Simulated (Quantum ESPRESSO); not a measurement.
## EuF2: which magnetic order is lowest

Does EuF2 prefer parallel or opposed moments, or none?

Program: Quantum ESPRESSO 7.5. Level of theory: PBE; plane waves with SSSP 1.3 efficiency PBE potentials, no spin-orbit coupling. Results are calculated unless marked as measured.

Most raw output is cut from this account.

The database entry behind the starting cell differs from later determinations by our own check (about 0.8 % short), so it need not match the best structure at ambient conditions.

### Step 1. The structure

It takes space group Fm-3m (No. 225, cubic). The conventional cell has a = 5.796 Å, b = 5.796 Å, c = 5.796 Å, α = 90.00°, β = 90.00°, γ = 90.00°. Nearest to Eu lie 8 F at 2.51 Å. F has 4 Eu at 2.51 Å nearest. Farther neighbours and most contacts between anions are not listed.

The cell comes from the Crystallography Open Database.

The settings of this session are cheaper than careful work needs (see the inputs), so it shows what such settings give, not the properties of the crystal.

### Step 2. Start 1: ferro +

The signs are those of the starting moments on the seeded atoms, the atoms that are given a moment.

Input file pw.in:

```
&CONTROL
  calculation = 'scf'
  prefix = 'pwscf'
  outdir = './tmp'
  pseudo_dir = './pseudo'
  disk_io = 'nowf'
/
&SYSTEM
  ibrav = 0
  celldm(1) = 8
  nat = 3
  ntyp = 2
  ecutwfc = 50
  ecutrho = 400
  nbnd = 33
  occupations = 'smearing'
  smearing = 'fd'
  degauss = 0.00367493
  nspin = 2
  starting_magnetization(1) = 0.4118
  starting_magnetization(2) = 0
/
&ELECTRONS
  conv_thr = 6d-09
  electron_maxstep = 150
  mixing_beta = 0.3
/
ATOMIC_SPECIES
Eu    151.9640 Eu.paw.z_17.atompaw.wentzcovitch.v1.2.upf
F      18.9984 f_pbe_v1.4.uspp.F.UPF
CELL_PARAMETERS alat
   0.0000000000000    0.6845532886457    0.6845532886457
   0.6845532886457    0.0000000000000    0.6845532886457
   0.6845532886457    0.6845532886457    0.0000000000000
ATOMIC_POSITIONS crystal
Eu      0.0000000000    0.0000000000    0.0000000000
F       0.2500000000    0.2500000000    0.2500000000
F       0.7500000000    0.7500000000    0.7500000000
K_POINTS automatic
4 4 4 0 0 0
```

The run is started by

```sh
> OMP_NUM_THREADS=1 mpirun -n 2 pw.x -nk 2 -in pw.in > pw.out
```

It took 49 s on 2 MPI ranks of Arm Neoverse V1, shared host; peak memory 0.58 GiB.

Spin moment in the atom's sphere by atom:

```csv
atom,spin moment in the atom's sphere (μB)
Eu1,6.68
F2,0.00
F3,0.00
```

Read from the output:

| Quantity | Value |
| --- | --- |
| smearing term TS | 0.008379 eV |
| magnetization | 6.97 μB |
| absolute magnetization | 7.002 μB |
| final state | ferromagnetic |

### Step 3. Run 2, typed as antiferro q=(0,1/2,1/2) +−

This order needs a doubled cell of 6 atoms. The wavevector q is in fractions of the reciprocal vectors of the crystal's primitive cell, as the cells of these inputs are built from it; moments change sign between cells as cos(2π q·R).

Input file pw.in:

```
&CONTROL
  calculation = 'scf'
  prefix = 'pwscf'
  outdir = './tmp'
  pseudo_dir = './pseudo'
  disk_io = 'nowf'
/
&SYSTEM
  ibrav = 0
  celldm(1) = 8
  nat = 6
  ntyp = 3
  ecutwfc = 50
  ecutrho = 400
  nbnd = 48
  occupations = 'smearing'
  smearing = 'fd'
  degauss = 0.00367493
  nspin = 2
  starting_magnetization(1) = 0.4118
  starting_magnetization(2) = -0.4118
  starting_magnetization(3) = 0
/
&ELECTRONS
  conv_thr = 1.2d-08
  electron_maxstep = 150
  mixing_beta = 0.3
/
ATOMIC_SPECIES
Eu1   151.9640 Eu.paw.z_17.atompaw.wentzcovitch.v1.2.upf
Eu2   151.9640 Eu.paw.z_17.atompaw.wentzcovitch.v1.2.upf
F      18.9984 f_pbe_v1.4.uspp.F.UPF
CELL_PARAMETERS alat
   0.0000000000000    0.6845532886457    0.6845532886457
   1.3691065772914    0.0000000000000    1.3691065772914
   1.3691065772914    0.6845532886457    0.6845532886457
ATOMIC_POSITIONS crystal
Eu1     0.0000000000    0.0000000000    0.0000000000
Eu2     0.0000000000    0.5000000000    0.0000000000
F       0.2500000000    0.0000000000    0.2500000000
F       0.2500000000    0.5000000000    0.2500000000
F       0.7500000000    0.0000000000    0.7500000000
F       0.7500000000    0.5000000000    0.7500000000
K_POINTS automatic
4 2 4 0 0 0
```

Run time: 4 min. Hardware: 2 MPI ranks; peak memory 1.1 GiB; 8 min of CPU time.

Spin moment in the atom's sphere by atom:

```csv
atom,spin moment in the atom's sphere (μB)
Eu1,6.67
Eu2,-6.67
F3,0.00
F4,0.00
F5,0.00
F6,0.00
```

This step gave:

* smearing term TS: 0.01669 eV
* magnetization: 0 μB
* absolute magnetization: 13.92 μB
* final state: antiferromagnetic

### Step 4. Run 3, typed as antiferro q=(0,0,1/2) +−

The cell is doubled to 6 atoms to hold this order.

Input file pw.in:

```
&CONTROL
  calculation = 'scf'
  prefix = 'pwscf'
  outdir = './tmp'
  pseudo_dir = './pseudo'
  disk_io = 'nowf'
/
&SYSTEM
  ibrav = 0
  celldm(1) = 8
  nat = 6
  ntyp = 3
  ecutwfc = 50
  ecutrho = 400
  nbnd = 48
  occupations = 'smearing'
  smearing = 'fd'
  degauss = 0.00367493
  nspin = 2
  starting_magnetization(1) = 0.4118
  starting_magnetization(2) = -0.4118
  starting_magnetization(3) = 0
/
&ELECTRONS
  conv_thr = 1.2d-08
  electron_maxstep = 150
  mixing_beta = 0.3
/
ATOMIC_SPECIES
Eu1   151.9640 Eu.paw.z_17.atompaw.wentzcovitch.v1.2.upf
Eu2   151.9640 Eu.paw.z_17.atompaw.wentzcovitch.v1.2.upf
F      18.9984 f_pbe_v1.4.uspp.F.UPF
CELL_PARAMETERS alat
   0.0000000000000    0.6845532886457    0.6845532886457
   0.6845532886457    0.0000000000000    0.6845532886457
   1.3691065772914    1.3691065772914    0.0000000000000
ATOMIC_POSITIONS crystal
Eu1     0.0000000000    0.0000000000    0.0000000000
Eu2     0.0000000000    0.0000000000    0.5000000000
F       0.2500000000    0.2500000000    0.1250000000
F       0.2500000000    0.2500000000    0.6250000000
F       0.7500000000    0.7500000000    0.3750000000
F       0.7500000000    0.7500000000    0.8750000000
K_POINTS automatic
4 4 2 0 0 0
```

It took 2.9 min on 2 MPI ranks; peak memory 1.1 GiB.

Spin moment in the atom's sphere by atom:

```csv
atom,spin moment in the atom's sphere (μB)
Eu1,6.67
Eu2,-6.67
F3,0.00
F4,0.00
F5,0.00
F6,0.00
```

This step gave:

```yaml
smearing_term_ts: 0.01675 eV
magnetization: 0 μB
absolute_magnetization: 13.93 μB
final_state: antiferromagnetic
```

### Step 5. Start 4: no spin polarisation

Input file pw.in:

```
&CONTROL
  calculation = 'scf'
  prefix = 'pwscf'
  outdir = './tmp'
  pseudo_dir = './pseudo'
  disk_io = 'nowf'
/
&SYSTEM
  ibrav = 0
  celldm(1) = 8
  nat = 3
  ntyp = 2
  ecutwfc = 50
  ecutrho = 400
  nbnd = 29
  occupations = 'smearing'
  smearing = 'fd'
  degauss = 0.00367493
/
&ELECTRONS
  conv_thr = 6d-09
  electron_maxstep = 150
  mixing_beta = 0.3
/
ATOMIC_SPECIES
Eu    151.9640 Eu.paw.z_17.atompaw.wentzcovitch.v1.2.upf
F      18.9984 f_pbe_v1.4.uspp.F.UPF
CELL_PARAMETERS alat
   0.0000000000000    0.6845532886457    0.6845532886457
   0.6845532886457    0.0000000000000    0.6845532886457
   0.6845532886457    0.6845532886457    0.0000000000000
ATOMIC_POSITIONS crystal
Eu      0.0000000000    0.0000000000    0.0000000000
F       0.2500000000    0.2500000000    0.2500000000
F       0.7500000000    0.7500000000    0.7500000000
K_POINTS automatic
4 4 4 0 0 0
```

Wall time 23 s (2 MPI ranks); peak memory 0.55 GiB; 45 s of CPU time.

Numbers from this step:

- smearing term TS: 0.2168 eV
- final state: non-magnetic (no spin polarisation)

### Step 6. Ranking

An order is kept where moments of 0.15 μB or more survive with the typed signs; meshes match where a doubled cell samples the same k points as the first cell.

Orders:

```csv
start,final state,typed order kept,energy over the lowest (meV a seeded atom),largest site moment (μB),net moment (μB a cell of the first run),mesh matched,CPU time (s)
ferro +,ferromagnetic,yes,0,6.677,6.97,yes,98.65
"antiferro q=(0,1/2,1/2) +-",antiferromagnetic,yes,2.071,6.674,0,yes,479.4
"antiferro q=(0,0,1/2) +-",antiferromagnetic,yes,1.331,6.675,0,yes,350.4
no spin polarisation,non-magnetic,-,7290,0,0,yes,45.4
```

### Step 7. Energy mapping

E = −Σ J e·e over ordered pairs of unit vectors, so each pair counts twice. As many shells are taken as there are differences of energy, so the couplings are solved for and no residual tests the model; further shells are folded in, and shells whose pairs keep their relative signs in all orders cancel and are not probed. Couplings from the energies:

```csv
pair,distance (Å),neighbours an atom,J (meV)
Eu-Eu,4.098,12,0.1294
Eu-Eu,5.796,6,-0.01857
```

### Step 8. The lowest state again, with its states saved

pw.in: that of step 5 with these lines changed.

```diff
@@ -5,3 +5,3 @@
   pseudo_dir = './pseudo'
-  disk_io = 'nowf'
+  disk_io = 'low'
 /
@@ -14,3 +14,3 @@
   ecutrho = 400
-  nbnd = 29
+  nbnd = 37
   occupations = 'smearing'
@@ -18,2 +18,5 @@
   degauss = 0.00367493
+  nspin = 2
+  starting_magnetization(1) = 0.4118
+  starting_magnetization(2) = 0
 /
```

Elapsed: 40 s, on 2 MPI ranks; peak memory 0.58 GiB.

Numbers from this step:

* smearing term TS: 0.008379 eV
* magnetization: 6.97 μB
* absolute magnetization: 7.002 μB
* final state: ferromagnetic
* largest moment: 6.677 μB

### Step 9. Löwdin moments

projwfc.x projects the saved states on orthogonalised atomic orbitals of the pseudopotential files.

It took 3.2 s on 2 MPI ranks; peak memory 0.24 GiB.

```csv
atom,moment in the sphere (μB),Löwdin moment (μB),Löwdin charge (e)
Eu1,6.677,6.946,16.712
F2,0.003,0.002,7.115
F3,0.003,0.002,7.115
```

### Step 10. Outcome

| Item | Value |
| --- | --- |
| lowest state found | ferromagnetic (from ferro +) |
| largest site moment | 6.68 μB |
| next state with moments | antiferromagnetic, 1.33 meV a seeded atom higher |
| state without moments | 7290 meV a seeded atom higher |
| J of the weightiest shell (Eu-Eu, 4.10 Å; E = −Σ J e·e, ordered pairs) | 0.129 meV |

In words: The two lowest states lie so close that the mesh, the smearing, the functional or spin–orbit coupling could swap them. Forming the moments gains more than four times the spread of the orders, as local moments do. The largest moment changes by 0.041 % between the kept orders, as for well localised moments. The largest moment reads 6.68 μB in the sphere and 6.95 μB by Löwdin projection; a site moment hangs on how space is shared out. This is the lowest of 4 collinear or spinless starts, no proof of the ground state. The 4f shell is half filled, so the spin-only picture is fair. Without a U the 4f states are treated as itinerant, which they seldom are.

[Logs and program files are shortened in this print: banners, set-up blocks, solver, clock and traceback lines can be left out without a mark of their own.]

[Logs are printed without paths, hosts, clocks, repeated set-up lines and the standing remarks that a program may print on its own settings, such as how far it seeks lower states.]

[Hosts, paths, dates, database ids (printed as entryN), source tags and the programs' standing remarks are cut or masked in the printed files.]

[Where a cell is said to come from a database of computed structures, the database is the Materials Project.]
